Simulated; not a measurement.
## F_C (−1) in a 108-atom cell of SiC (P6_3mc)

How does the lattice of SiC (P6_3mc) respond to F_C at charge −1, and which states lie at the filling edge? The model is a cell of 108 host atoms with 1 C taken out and 1 F put in.

Calculated with an electronic-structure code; plane-wave PAW DFT, r2SCAN; relaxation and single points of a defect supercell at fixed charge in a uniform background.

## (1) The structure

The cell holds 108 atoms: 54 Si, 53 C and 1 F. Cell: a = 9.236 Å, b = 9.236 Å, c = 15.108 Å, α = 90.0°, β = 90.0°, γ = 120.0°. It derives from SiC (space group P6_3mc). Nearest the centre at fractional (0.556, 0.444, 0.542): F59 at 0.00 Å, Si89 at 1.89 Å, Si53 at 1.89 Å, Si101 at 1.89 Å, Si51 at 1.89 Å, C23 at 3.08 Å, C47 at 3.08 Å, C11 at 3.08 Å. The cell carries charge −1.

Known beforehand: the electronic dielectric constant, (7.09, 7.09, 7.35), and the static one, (10.43, 10.43, 10.95), computed on the host (DFPT, PBEsol, on the r2SCAN cell), and a cell off the functional's own equilibrium shifts the ionic part.

The cell's shortest repeat is 9.2 Å.

## (2) Relaxing the atoms, r2SCAN

Each atom starts 0.05 Å or so off its site in a random direction: a symmetric start keeps its symmetry, and would miss off-centre moves and Jahn–Teller distortions. Forces are taken at one point at (¼, ¼, ¼). The cell holds 1 electron more than the neutral one, with a uniform background that keeps it neutral on the whole.

qm1.relax/input.yaml reads:

```yaml
crystal:
  lattice:
    - [9.23599493, 0.0, 0.0]
    - [-4.61799746, 7.99860624, 0.0]
    - [0.0, 0.0, 15.1078644]
  atoms:
    - { symbol: Si, position: [0.11111111, 0.22222222, 0.8329854] }
    - { symbol: Si, position: [0.22222222, 0.11111111, 0.3329854] }
    - { symbol: Si, position: [0.22222222, 0.11111111, 0.66650102] }
[... 1 atom line left out ...]
    - { symbol: Si, position: [0.0, 0.0, 0.49972248] }
[... 3 atom lines left out ...]
    - { symbol: C, position: [0.11111111, 0.22222222, 0.70799668] }
[... 1 atom line left out ...]
    - { symbol: C, position: [0.22222222, 0.11111111, 0.54152848] }
[... 2 atom lines left out ...]
    - { symbol: Si, position: [0.22222222, 0.44444444, 0.3329854] }
    - { symbol: Si, position: [0.22222222, 0.44444444, 0.66650102] }
[... 1 atom line left out ...]
    - { symbol: Si, position: [0.0, 0.33333333, 0.49972248] }
[... 5 atom lines left out ...]
    - { symbol: C, position: [0.22222222, 0.44444444, 0.54152848] }
[... 5 atom lines left out ...]
    - { symbol: Si, position: [0.0, 0.66666667, 0.49972248] }
[... 2 atom lines left out ...]
    - { symbol: C, position: [0.0, 0.66666667, 0.37436694] }
[... 4 atom lines left out ...]
    - { symbol: Si, position: [0.44444444, 0.22222222, 0.8329854] }
    - { symbol: Si, position: [0.55555556, 0.11111111, 0.3329854] }
    - { symbol: Si, position: [0.55555556, 0.11111111, 0.66650102] }
[... 1 atom line left out ...]
    - { symbol: Si, position: [0.33333333, 0.0, 0.49972248] }
[... 2 atom lines left out ...]
    - { symbol: C, position: [0.33333333, 0.0, 0.37436694] }
    - { symbol: C, position: [0.44444444, 0.22222222, 0.70799668] }
[... 1 atom line left out ...]
    - { symbol: C, position: [0.55555556, 0.11111111, 0.54152848] }
[... 1 atom line left out ...]
    - { symbol: Si, position: [0.44444444, 0.55555556, 0.8329854] }
    - { symbol: Si, position: [0.55555556, 0.44444444, 0.3329854] }
    - { symbol: Si, position: [0.55555556, 0.44444444, 0.66650102] }
[... 1 atom line left out ...]
    - { symbol: Si, position: [0.33333333, 0.33333333, 0.49972248] }
[... 2 atom lines left out ...]
    - { symbol: C, position: [0.33333333, 0.33333333, 0.37436694] }
    - { symbol: C, position: [0.44444444, 0.55555556, 0.70799668] }
[... 1 atom line left out ...]
    - { symbol: F, position: [0.55555556, 0.44444444, 0.54152848] }
[... 2 atom lines left out ...]
    - { symbol: Si, position: [0.55555556, 0.77777778, 0.3329854] }
    - { symbol: Si, position: [0.55555556, 0.77777778, 0.66650102] }
[... 1 atom line left out ...]
    - { symbol: Si, position: [0.33333333, 0.66666667, 0.49972248] }
[... 2 atom lines left out ...]
    - { symbol: C, position: [0.33333333, 0.66666667, 0.37436694] }
[... 2 atom lines left out ...]
    - { symbol: C, position: [0.55555556, 0.77777778, 0.54152848] }
[... 5 atom lines left out ...]
    - { symbol: Si, position: [0.66666667, 0.0, 0.49972248] }
[... 3 atom lines left out ...]
    - { symbol: C, position: [0.77777778, 0.22222222, 0.70799668] }
[... 3 atom lines left out ...]
    - { symbol: Si, position: [0.77777778, 0.55555556, 0.8329854] }
    - { symbol: Si, position: [0.88888889, 0.44444444, 0.3329854] }
    - { symbol: Si, position: [0.88888889, 0.44444444, 0.66650102] }
[... 1 atom line left out ...]
    - { symbol: Si, position: [0.66666667, 0.33333333, 0.49972248] }
[... 2 atom lines left out ...]
    - { symbol: C, position: [0.66666667, 0.33333333, 0.37436694] }
    - { symbol: C, position: [0.77777778, 0.55555556, 0.70799668] }
[... 1 atom line left out ...]
    - { symbol: C, position: [0.88888889, 0.44444444, 0.54152848] }
[... 2 atom lines left out ...]
    - { symbol: Si, position: [0.88888889, 0.77777778, 0.3329854] }
    - { symbol: Si, position: [0.88888889, 0.77777778, 0.66650102] }
[... 1 atom line left out ...]
    - { symbol: Si, position: [0.66666667, 0.66666667, 0.49972248] }
[... 2 atom lines left out ...]
    - { symbol: C, position: [0.66666667, 0.66666667, 0.37436694] }
    - { symbol: C, position: [0.77777778, 0.88888889, 0.70799668] }
[... 1 atom line left out ...]
    - { symbol: C, position: [0.88888889, 0.77777778, 0.54152848] }
    - { symbol: C, position: [0.77777778, 0.88888889, 0.04152848] }
  host:
    repeats: [3, 3, 1]
    atoms:
      - { symbol: Si, position: [0.33333333, 0.66666667, 0.8329854] }
      - { symbol: Si, position: [0.66666667, 0.33333333, 0.3329854] }
      # ... 10 more atoms of the perfect host
total_charge: -1
basis:
  ecutwfc: 500
  xc_grid: 2
hamiltonian:
  xc: r2scan
  pseudopotentials: { kind: paw, paw: { folder: soft_1 } }
kpoints:
  mp_grid: { grid: [1, 1, 1], shift: [0.25, 0.25, 0.25] }
scf:
  occupations: { method: fixed }
  max_iter: 100
output:
  forces: true
  charged_corrections:
    epsilon: [7.09, 7.09, 7.35]
    static_epsilon: [10.43, 10.43, 10.95]
    defect_position: [0.555556, 0.444444, 0.541528]
relax:
  f_tol: 0.02
  max_steps: 80
  random_displacement: { amplitude: 0.05, seed: 4375 }
checkpoint:
  write: "../qm1.relax.run"
  compress: false
  write_wavefunctions: true
  write_every: 100000
```

Launch:

```console
$ dft run input.yaml --threads 4 --pin off --max-ram 15073MiB --backend cpu --events-out ev --progress --plain --runs-dir out
```

Numbers of over 12 decimals in the logs are rounded to 6 here.

The program printed:

```text
[... repeated set-up lines and file paths are left out, and long positions are rounded to six places ...]
Engine: dft, aarch64-unknown-linux-gnu
Pseudopotentials: kind: paw
Pseudopotential: Si, paw, valence charge 4, recommended cutoff 500 eV (meta_gga), soft_1/Si.paw
Pseudopotential: C, paw, valence charge 4, recommended cutoff 500 eV (meta_gga), soft_1/C.paw
Pseudopotential: F, paw, valence charge 7, recommended cutoff 500 eV (meta_gga), soft_1/F.paw
Functional definition: r2SCAN
  parameter k0 = 0.174
  parameter k1 = 0.065
  parameter a1 = 4.9479
  exchange = r2scan_x(k0 = k0, k1 = k1, a1 = a1)
  correlation = r2scan_c
Crystal: 108 atoms, lattice volume = 1116.095 Å³
Basis set: ecut = 500 eV, 28399 PW (Γ), exchange–correlation on 144×144×240 points (8 copies of the dense FFT grid, shifted against one another)
Bands: 326, of which v1, the nominal top of the filled ones, is band 218 counted from 1 (217 counted from 0)
Symmetry: 1 space group operations
k-points: 1
Non-local potential: Si, projectors of the file, l = 0: 2, l = 1: 2, l = 2: 1
Non-local potential: C, projectors of the file, l = 0: 2, l = 1: 2, l = 2: 1
Non-local potential: F, projectors of the file, l = 0: 2, l = 1: 2, l = 2: 1
PAW form: soft (Blöchl's): semilocal exchange-correlation on the pseudo side does not see the compensation charge
PAW frozen core: Si, regenerated for the run's functional (the file was generated under x = pbe(κ = 0.804, μ = 0.219515), c = pbe(β = 0.066725))
PAW frozen core: C, regenerated for the run's functional (the file was generated under x = pbe(κ = 0.804, μ = 0.219515), c = pbe(β = 0.066725))
PAW frozen core: F, regenerated for the run's functional (the file was generated under x = pbe(κ = 0.804, μ = 0.219515), c = pbe(β = 0.066725))
PAW one-centre angular grid: Si, 302 points (default); XC on 160 Gauss nodes
PAW one-centre angular grid: C, 302 points (default); XC on 219 of its mesh's 2255 points in the sphere
PAW one-centre angular grid: F, 302 points (default); XC on 160 Gauss nodes
Initial density: superposition of atomic densities (chi_scale 0.1, normalization cell, long waves 6 % of neutral atoms scaled as one to the charged cell's electrons (reshape's long-wave potential 1.06 eV rms, cloud 1.87 Å wide))
Initial wavefunctions: pseudopotential atomic-orbital guess
Functional: x = r2scan, c = r2scan; τ floored in thin density (d = 2e-4 eV/Å³)
SCF iter   1: F=—  HF=-48767.503794 eV  |F-HF|=—  |Δ(HF+E_count)|=         —  Δρ=1.60e-1  dr2=4.73e2  dr2_τ=3.03e1  ethr=3.10e-3  ⟨swp⟩=5.0  Hψ=1118  notcnv=0  defer=104
preconditioner: auto → Resta (q_TF=auto, 2.333 Å⁻¹)  ε∞=3.9  [insulator: Δε(μ)=0.454 eV  Ē_g=13.589 eV  n_scr=244 (ndim 8)  ℏωp=23.2 eV  f_vac=0.000  ε∞_Penn≈3.9]
SCF iter   2: F=—  HF=-48675.174060 eV  |F-HF|=—  |Δ(HF+E_count)|=    9.23e1  Δρ=7.41e-2  dr2=5.07e1  dr2_τ=6.14e0  ethr=3.10e-3  ⟨swp⟩=10.0  Hψ=1699  notcnv=0  defer=106
SCF iter   3: F=—  HF=-48668.982768 eV  |F-HF|=—  |Δ(HF+E_count)|=    6.19e0  Δρ=2.79e-2  dr2=7.95e0  dr2_τ=4.28e-1  ethr=3.10e-3  ⟨swp⟩=7.0  Hψ=1136  notcnv=0  defer=107
SCF iter   4: F=—  HF=-48669.758466 eV  |F-HF|=—  |Δ(HF+E_count)|=   7.76e-1  Δρ=1.08e-2  dr2=1.62e0  dr2_τ=4.72e-2  ethr=1.82e-3  ⟨swp⟩=5.0  Hψ=361  notcnv=0  defer=106
SCF iter   5: F=—  HF=-48669.986841 eV  |F-HF|=—  |Δ(HF+E_count)|=   2.28e-1  Δρ=5.47e-3  dr2=2.08e0  dr2_τ=1.84e-2  ethr=3.71e-4  ⟨swp⟩=5.0  Hψ=571  notcnv=0  defer=106
SCF iter   6: F=—  HF=-48669.868186 eV  |F-HF|=—  |Δ(HF+E_count)|=   1.19e-1  Δρ=1.48e-3  dr2=1.09e-1  dr2_τ=8.90e-4  ethr=3.71e-4  ⟨swp⟩=6.0  Hψ=451  notcnv=0  defer=106
SCF iter   7: F=—  HF=-48669.864363 eV  |F-HF|=—  |Δ(HF+E_count)|=   3.82e-3  Δρ=4.34e-4  dr2=4.25e-3  dr2_τ=1.32e-4  ethr=2.50e-5  ⟨swp⟩=7.0  Hψ=457  notcnv=0  defer=106
SCF iter   8: F=—  HF=-48669.864477 eV  |F-HF|=—  |Δ(HF+E_count)|=   1.14e-4  Δρ=1.85e-4  dr2=9.95e-4  dr2_τ=2.22e-5  ethr=9.75e-7  ⟨swp⟩=4.0  Hψ=539  notcnv=0  defer=106
SCF iter   9: F=—  HF=-48669.864434 eV  |F-HF|=—  |Δ(HF+E_count)|=   4.30e-5  Δρ=5.41e-5  dr2=4.42e-5  dr2_τ=1.41e-6  ethr=2.28e-7  ⟨swp⟩=3.0  Hψ=444  notcnv=0  defer=106
SCF iter  10: F=-48669.864434 eV  HF=-48669.864439 eV  |F-HF|=5.29e-6  |Δ(HF+E_count)|=   5.12e-6  Δρ=1.87e-5  dr2=8.67e-6  dr2_τ=3.01e-7  ethr=2.29e-9  ⟨swp⟩=9.0  Hψ=1002  notcnv=0
SCF 1 converged in 10 iterations: F = -48669.864434 eV  dr2 = 8.67e-6
  greatest PAW one-centre occupation: 0.961 electrons in one spin orbital (limit 2), on the F atom at site 58 (counted from 0), in its partial waves of l = 0
relax step   1: F+E_penalty+E_count = -48669.86443394 eV  Δ(F+E_penalty+E_count) = +0.000e0 eV  max|allowed force component| = 4.941e0 eV/Å  Δτ_max = 0.0000 Å  (10 SCF iters, dr2 threshold 1.00e-5 eV, accepted)
[... the SCF cycles and remarks between the steps are left out from here to the last step ...]
relax step   2: F+E_penalty+E_count = -48674.08242377 eV  Δ(F+E_penalty+E_count) = -4.218e0 eV  max|allowed force component| = 2.631e0 eV/Å  Δτ_max = 0.1396 Å  (7 SCF iters, dr2 threshold 1.00e-4 eV, accepted)
relax step   3: F+E_penalty+E_count = -48675.84254036 eV  Δ(F+E_penalty+E_count) = -1.760e0 eV  max|allowed force component| = 9.102e-1 eV/Å  Δτ_max = 0.1746 Å  (7 SCF iters, dr2 threshold 1.00e-4 eV, accepted)
relax step   4: F+E_penalty+E_count = -48676.07399062 eV  Δ(F+E_penalty+E_count) = -2.315e-1 eV  max|allowed force component| = 6.687e-1 eV/Å  Δτ_max = 0.2000 Å  (7 SCF iters, dr2 threshold 9.92e-5 eV, accepted)
relax step   5: F+E_penalty+E_count = -48676.12119087 eV  Δ(F+E_penalty+E_count) = -4.720e-2 eV  max|allowed force component| = 6.458e-1 eV/Å  Δτ_max = 0.1580 Å  (7 SCF iters, dr2 threshold 5.35e-5 eV, accepted)
relax step   6: F+E_penalty+E_count = -48676.26877041 eV  Δ(F+E_penalty+E_count) = -1.476e-1 eV  max|allowed force component| = 4.129e-1 eV/Å  Δτ_max = 0.2000 Å  (7 SCF iters, dr2 threshold 1.00e-4 eV, accepted)
relax step   7: F+E_penalty+E_count = -48676.38729055 eV  Δ(F+E_penalty+E_count) = -1.185e-1 eV  max|allowed force component| = 1.142e0 eV/Å  Δτ_max = 0.1952 Å  (7 SCF iters, dr2 threshold 6.97e-5 eV, accepted)
relax step   8: F+E_penalty+E_count = -48676.52091776 eV  Δ(F+E_penalty+E_count) = -1.336e-1 eV  max|allowed force component| = 8.206e-1 eV/Å  Δτ_max = 0.0931 Å  (6 SCF iters, dr2 threshold 1.00e-4 eV, accepted)
relax step   9: F+E_penalty+E_count = -48676.68678867 eV  Δ(F+E_penalty+E_count) = -1.659e-1 eV  max|allowed force component| = 4.916e-1 eV/Å  Δτ_max = 0.1935 Å  (6 SCF iters, dr2 threshold 1.00e-4 eV, accepted)
[...]
relax step  20: F+E_penalty+E_count = -48676.88700339 eV  Δ(F+E_penalty+E_count) = -3.854e-3 eV  max|allowed force component| = 1.635e-1 eV/Å  Δτ_max = 0.0767 Å  (9 SCF iters, accepted)
relax step  21: F+E_penalty+E_count = -48676.89617834 eV  Δ(F+E_penalty+E_count) = -9.175e-3 eV  max|allowed force component| = 1.179e-1 eV/Å  Δτ_max = 0.0337 Å  (5 SCF iters, dr2 threshold 1.89e-5 eV, accepted)
relax step  22: F+E_penalty+E_count = -48676.91719645 eV  Δ(F+E_penalty+E_count) = -2.102e-2 eV  max|allowed force component| = 2.129e-1 eV/Å  Δτ_max = 0.1495 Å  (6 SCF iters, dr2 threshold 7.22e-6 eV, accepted)
relax step  23: F+E_penalty+E_count = -48676.92244787 eV  Δ(F+E_penalty+E_count) = -5.251e-3 eV  max|allowed force component| = 9.803e-2 eV/Å  Δτ_max = 0.0305 Å  (5 SCF iters, dr2 threshold 2.36e-5 eV, accepted)
relax step  24: F+E_penalty+E_count = -48676.92208726 eV  Δ(F+E_penalty+E_count) = +3.606e-4 eV  max|allowed force component| = 3.184e-1 eV/Å  Δτ_max = 0.0304 Å  (6 SCF iters, dr2 threshold 2.04e-6 eV, rejected (line search))
relax step  25: F+E_penalty+E_count = -48676.92588257 eV  Δ(F+E_penalty+E_count) = -3.435e-3 eV  max|allowed force component| = 3.745e-2 eV/Å  Δτ_max = 0.0148 Å  (6 SCF iters, accepted)
relax step  26: F+E_penalty+E_count = -48676.92576769 eV  Δ(F+E_penalty+E_count) = +1.149e-4 eV  max|allowed force component| = 4.851e-2 eV/Å  Δτ_max = 0.0261 Å  (6 SCF iters, rejected (line search))
relax step  27: F+E_penalty+E_count = -48676.92612558 eV  Δ(F+E_penalty+E_count) = -2.430e-4 eV  max|allowed force component| = 2.262e-2 eV/Å  Δτ_max = 0.0130 Å  (6 SCF iters, accepted)
SCF iter   1: F=—  HF=-48676.926840 eV  |F-HF|=—  |Δ(HF+E_count)|=         —  Δρ=2.20e-4  dr2=5.40e-4  dr2_τ=7.36e-4  ethr=4.84e-6  ⟨swp⟩=5.0  Hψ=623  notcnv=0  defer=106
SCF iter   2: F=—  HF=-48676.926860 eV  |F-HF|=—  |Δ(HF+E_count)|=   2.04e-5  Δρ=1.21e-4  dr2=1.36e-4  dr2_τ=2.07e-6  ethr=1.24e-7  ⟨swp⟩=2.0  Hψ=552  notcnv=0  defer=106
SCF iter   3: F=—  HF=-48676.926794 eV  |F-HF|=—  |Δ(HF+E_count)|=   6.59e-5  Δρ=3.53e-5  dr2=2.36e-5  dr2_τ=7.31e-7  ethr=3.12e-8  ⟨swp⟩=2.0  Hψ=442  notcnv=0  defer=102
SCF iter   4: F=—  HF=-48676.926390 eV  |F-HF|=—  |Δ(HF+E_count)|=   4.04e-4  Δρ=9.64e-6  dr2=7.66e-7  dr2_τ=3.58e-8  ethr=5.41e-9  ⟨swp⟩=2.0  Hψ=442  notcnv=0  defer=102
SCF iter   5: F=-48676.926391 eV  HF=-48676.926391 eV  |F-HF|=1.51e-8  |Δ(HF+E_count)|=   2.85e-7  Δρ=2.65e-6  dr2=5.94e-8  dr2_τ=3.80e-9  ethr=2.29e-11  ⟨swp⟩=5.0  Hψ=1094  notcnv=0
SCF 28 converged in 5 iterations: F = -48676.926391 eV  dr2 = 5.94e-8
relax step  28: F+E_penalty+E_count = -48676.92639064 eV  Δ(F+E_penalty+E_count) = -2.651e-4 eV  max|allowed force component| = 6.482e-3 eV/Å  Δτ_max = 0.0030 Å  (5 SCF iters, accepted)
NSCF: frozen V_eff on 1 k-points
the band table was solved once a step of the walk had ended and its energy, with any forces and stress, was formed, with the checks that follow a solve (1684 applications of the Hamiltonian). They found nothing against the state; [...]
iter 1 solved again at ethr=1.36e-11 eV; its pass at ethr=3.10e-3 eV (dr2=5.95e-8 eV) is discarded
SCF iter   1: F=—  HF=-48676.926391 eV  |F-HF|=—  |Δ(HF+E_count)|=         —  Δρ=2.65e-6  dr2=5.94e-8  dr2_τ=3.79e-9  ethr=1.36e-11  ⟨swp⟩=1.0  Hψ=905  notcnv=0
SCF iter   2: F=-48676.926391 eV  HF=-48676.926391 eV  |F-HF|=1.29e-8  |Δ(HF+E_count)|=   1.75e-8  Δρ=1.58e-6  dr2=1.73e-8  dr2_τ=5.46e-10  ethr=1.36e-11  ⟨swp⟩=4.0  Hψ=767  notcnv=0
SCF 29 converged in 2 iterations: F = -48676.926391 eV  dr2 = 1.73e-8
NSCF: frozen V_eff on 1 k-points
the band table was solved once a step of the walk had ended and its energy, with any forces and stress, was formed, with the checks that follow a solve (1048 applications of the Hamiltonian). They found nothing against the state; [...]
SCF converged after 2 iterations
Free energy (F): -48676.926391 eV
Harris-Foulkes:  -48676.926391 eV  (|F-HF|=1.29e-8)
Internal energy: -48676.926391 eV  (E = F + TS)
E sigma→0 (E₀):  -48676.926391 eV
Fermi energy:    11.627523 eV
--- Per-component energies (eV) ---
  E_band       = 1336.514200
  E_kinetic    = 7347.894750
  E_local      = -5747.963938  (includes V_loc(G=0)·N_el)
  E_nonlocal   = 2448.958772
  E_hartree    = 1994.487369
  E_xc         = -5519.887269
  E_vxc        = -6428.090961  (∫ρ·V_xc dr)
  E_paw        = -33581.971899  (= ΣΔE_a)
  E_vpaw       = -575.224428  (= ΣTr[D̂ρ^β])
  E_aug_tail   = 0.001096  (compensation charges beyond the density's cutoff)
  E_vtau       = 301.964271  (kinetic-family band-sum trace: ∫τ·v_τ [+ j·A + Jᵃ·Aᵃ] dr)
  E_ewald      = -15612.973477
  E_core_change = -5.471795  (= ΣΔE_core)
  E_smearing   = -0.000000  (= −TS)
  E_closure    = -0.000000  (closes the sum)
  E_deformation_potential = -18.052468  (in the stress; not in F)
  Σ components = -48676.926391   (vs F -48676.926391, Δ=0.00e0)
--- Forces (eV/Å), atoms counted from 1 ---
  atom   1  Si     0.00081582    -0.00035210    -0.00119999
  atom   2  Si    -0.00068116     0.00069231     0.00167057
  [... 8 atoms left out ...]
  atom  11  C      0.00128202     0.00003533    -0.00137713
  [... 11 atoms left out ...]
  atom  23  C     -0.00228211    -0.00053461    -0.00239686
  [... 23 atoms left out ...]
  atom  47  C     -0.00244032     0.00124828     0.00101215
  [... 3 atoms left out ...]
  atom  51  Si    -0.00229711    -0.00273949    -0.00567230
  [... 1 atom left out ...]
  atom  53  Si     0.00146858     0.00093462     0.00114978
  [... 5 atoms left out ...]
  atom  59  F      0.00638632     0.00222571    -0.00001764
  [... 11 atoms left out ...]
  atom  71  C     -0.00067782     0.00231175    -0.00438677
  [... 17 atoms left out ...]
  atom  89  Si    -0.00132554     0.00197455     0.00105017
  [... 11 atoms left out ...]
  atom 101  Si    -0.00378348    -0.00191038     0.00649099
  [... 5 atoms left out ...]
  atom 107  C      0.00170905    -0.00107841    -0.00052201
  [... 1 atom left out ...]
  max |Σ_I F_I| component: 3.92e-3 eV/Å
--- Charged-cell corrections in eV (Makov–Payne, q = -1.000 e, ε = [10.430, 10.430, 10.950]) ---
  F (periodic)     = -48676.926391  (uncorrected; the corrections below are reported, never added to it)
  E_corr1          = +0.166523  (monopole, q²α_M/2ε̄L, of the cell on which ε is isotropic)
  F Makov-Payne    = -48676.759868  (F + E_corr1; no measured alignment; for a localised charge, not one spread in a band: unchecked)
  no potential alignment in this run, which stands beside a crystal: run the host's input off dft write-host-input, and read the two finished runs by dft place-levels (neither reads a slab, a wire or a sheet, whose cell leaves a vacuum)
--- Band table (eV) ---
  k-point 0: bands = ["-17.5805", "-6.5055", "-6.1697", "-6.0173", [... 318 left out ...] "18.0696", "18.1094", "18.1422", "18.1521"]
--- Relaxed structure (28 steps of the walk, 24 accepted, 0 SCFs on fresh bases) ---
  F+E_penalty+E_count = -48676.92639064 eV   max|allowed force component| = 6.482e-3 eV/Å
  atoms:
    - { symbol: Si, position: [0.112504, 0.221986, 0.832558] }
    - { symbol: Si, position: [0.221097, 0.110219, 0.330306] }
    [... 8 atoms left out ...]
    - { symbol: C, position: [0.220965, 0.104856, 0.544390] }
    [... 11 atoms left out ...]
    - { symbol: C, position: [0.220705, 0.450011, 0.544709] }
    [... 23 atoms left out ...]
    - { symbol: C, position: [0.560284, 0.125387, 0.539484] }
    [... 3 atoms left out ...]
    - { symbol: Si, position: [0.546828, 0.439643, 0.686483] }
    [... 1 atom left out ...]
    - { symbol: Si, position: [0.258600, 0.296371, 0.487447] }
    [... 5 atoms left out ...]
    - { symbol: F, position: [0.491419, 0.412490, 0.582294] }
    [... 11 atoms left out ...]
    - { symbol: C, position: [0.560607, 0.768435, 0.539421] }
    [... 17 atoms left out ...]
    - { symbol: Si, position: [0.681500, 0.358829, 0.492228] }
    [... 11 atoms left out ...]
    - { symbol: Si, position: [0.681211, 0.657498, 0.492131] }
    [... 5 atoms left out ...]
    - { symbol: C, position: [0.895961, 0.781943, 0.540329] }
    [... 1 atom left out ...]
```

It took 14 min on 4 threads of Arm Neoverse V1, shared host; peak memory 3 GiB.

(Continued in part 2 of 2.)

[Logs are printed without paths, hosts, clocks, repeated set-up lines and the standing remarks that a program may print on its own settings, such as how far it seeks lower states.]

[Hosts, paths, dates, database ids (printed as entryN), source tags and the programs' standing remarks are cut or masked in the printed files.]

[A defect's name tells the site on which it was built; relaxed atoms can leave that site.]

[For some hosts the program warned that the k-mesh of the response run may be too coarse for force constants and the static dielectric constant; such warnings are not shown here.]
